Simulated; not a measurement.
Wanted: an absorber whose onset lies between 1.0 and 1.6 eV, as computed with an electronic-structure code, LDA, independent particles, without spin-orbit coupling.

**Question.** Which candidate fits best?
A. SnSe2 (P-3m1)
B. NaF (Fm-3m)
C. C (Fd-3m)
D. BeTe (F-43m)
E. TlCl (Pm-3m)

**Answer.** A. SnSe2: onset 1.13 eV, n(1550 nm) = 3.72, ε∞ 12.77/12.42; BeTe: onset 3.58 eV, n(1550 nm) = 2.89, ε∞ 8.18; NaF: onset 5.96 eV, n(1550 nm) = 1.40, ε∞ 1.97; C: onset 5.54 eV, n(1550 nm) = 2.45, ε∞ 5.99; TlCl: onset 1.88 eV, n(1550 nm) = 2.54, ε∞ 6.28. Onset means α over 10⁴ cm⁻¹ along the first axis, or the direct gap if that lies higher, at a semilocal gap, which is as a rule too small; an indirect gap lets a real crystal absorb weakly lower down.

Measured cost of this study's runs, whether or not they are used above (cutoff 420 eV), on shared hosts:

| run | level | formula | atoms | k-mesh | dense mesh | hardware | wall time |
| --- | --- | --- | --- | --- | --- | --- | --- |
| SCF and bands | PBE | BeTe | 2 | 7×7×7 | – | 4 threads of AMD EPYC 9R14 (Zen 4) | 0.65 s |
| SCF and optical response | LDA | BeTe | 2 | 7×7×7 | 8×8×8 | 4 threads of AMD EPYC 9R14 (Zen 4) | 3.4 s |
| SCF and bands | PBE | NaF | 2 | 8×8×8 | – | 4 threads of Arm Neoverse V1 | 0.51 s |
| SCF and optical response | LDA | NaF | 2 | 8×8×8 | 10×10×10 | 4 threads of Arm Neoverse V1 | 2.3 s |
| SCF and bands | PBE | SnSe2 | 3 | 7×7×4 | – | 4 threads of AMD EPYC 9R45 (Zen 5) | 0.77 s |
| SCF and optical response | LDA | SnSe2 | 3 | 7×7×4 | 9×9×4 | 4 threads of AMD EPYC 9R45 (Zen 5) | 27 s |
| SCF and bands | PBE | C | 2 | 11×11×11 | – | 4 threads of Intel Xeon Platinum 8488C (Sapphire Rapids) | 0.3 s |
| SCF and optical response | LDA | C | 2 | 11×11×11 | 12×12×12 | 4 threads of Intel Xeon Platinum 8488C (Sapphire Rapids) | 1.6 s |
| SCF and bands | PBE | TlCl | 2 | 6×6×6 | – | 4 threads of Intel Xeon Platinum 8488C (Sapphire Rapids) | 1.7 s |
| SCF and optical response | LDA | TlCl | 2 | 6×6×6 | 8×8×8 | 4 threads of Intel Xeon Platinum 8488C (Sapphire Rapids) | 4.5 s |
